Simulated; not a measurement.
# CaO (Lime, Fm-3m): top mode with the field, highest of q along x, y and z against volume, fitted and tested on a withheld row

System: CaO (Lime, Fm-3m), 1 O and 1 Ca in the cell. From the study “CaO (Lime, Fm-3m): zone-centre modes under pressure”.

Method: DFT PBE, scalar-relativistic, plane waves, PAW; PAW set soft_1. Settings shared by all rows: cutoff 420 eV, 8×8×8 k-mesh. These are harmonic frequencies at zero temperature: anharmonic shifts, linewidths and thermal expansion are left out. Only the zone centre was solved, so an instability at another wavevector cannot show here.

Each row is one cell with its response, relaxed at fixed volume as far as symmetry leaves anything free; energies are extrapolated to zero smearing, and E0 is that at rest; shape and atoms are relaxed in each cell where symmetry leaves them free.

Results; the value marked ? is withheld:

| volume (Å³/atom) | top mode with the field, highest of q along x, y and z (cm⁻¹) |
| --- | --- |
| 12.683 | 601.03 |
| 12.965 | 587.15 |
| 13.246 | 573.82 |
| 13.528 | ? |
| 13.81 | 548.58 |
| 13.951 | 542.59 |
| 14.092 | 536.75 |
| 14.374 | 525.30 |
| 14.656 | 514.28 |
| 14.937 | 503.66 |

Q: What top mode with the field, highest of q along x, y and z should the row at volume = 13.528 Å³/atom hold? Fit a suitable law to the other rows.

**Law.** A mode with a constant Grüneisen parameter γ obeys ln ω = const − γ ln V, a straight line in u = ln(V/13.951). In symbols, ln ω = c0 + c1 u, with top mode with the field, highest of q along x, y and z in cm⁻¹.

**Fit.** Least squares on 9 rows: the means are -0.00812067 for u and 6.3049 for ln ω; the sums about the means are Sxx = 0.0247386 and Sxy = -0.0267174. So c1 = Sxy/Sxx = -1.08 and c0 = 6.3049 − c1 × (-0.00812067) = 6.29613.

| volume (Å³/atom) | u | ln ω | computed | fit | computed − fit |
| --- | --- | --- | --- | --- | --- |
| 12.683 | -0.095289 | 6.3986 | 601.03 | 601.269 | -0.239 |
| 12.965 | -0.073298 | 6.3753 | 587.15 | 587.157 | -0.007 |
| 13.246 | -0.051856 | 6.3523 | 573.82 | 573.716 | 0.104 |
| 13.81 | -0.010158 | 6.3073 | 548.58 | 548.452 | 0.128 |
| 13.951 | 0 | 6.2964 | 542.59 | 542.468 | 0.122 |
| 14.092 | 0.010056 | 6.2855 | 536.75 | 536.609 | 0.141 |
| 14.374 | 0.02987 | 6.2640 | 525.30 | 525.248 | 0.052 |
| 14.656 | 0.049299 | 6.2428 | 514.28 | 514.341 | -0.061 |
| 14.937 | 0.06829 | 6.2219 | 503.66 | 503.899 | -0.239 |

The slope gives γ = −c1 = 1.08: the frequency falls as the cell expands.

**Prediction.** At volume = 13.528 Å³/atom, u = -0.03079, the fit gives ln ω = 6.3294, so the law predicts 560.811 cm⁻¹. The computed value is 561.01 cm⁻¹, 0.199 above the prediction (under 0.1 % of it). The row lies between fitted rows, so this is an interpolation.

Wall times in the study that this comes from, which may hold more runs than are used here (PBE, CaO, 2 atoms, k-mesh 8×8×8, cutoff 420 eV), all on 4 threads of Arm Neoverse V1, shared host:

| run | runs | wall time |
| --- | --- | --- |
| cell relaxation | 2 | 0.94 to 1.3 s each |
| DFPT phonons and Raman tensors | 1 | 28 s |
| SCF | 9 | 0.35 to 0.99 s each |
| DFPT phonons | 9 | 2.6 to 8 s each |

[Hosts, paths, dates, database ids (printed as entryN), source tags and the programs' standing remarks are cut or masked in the printed files.]
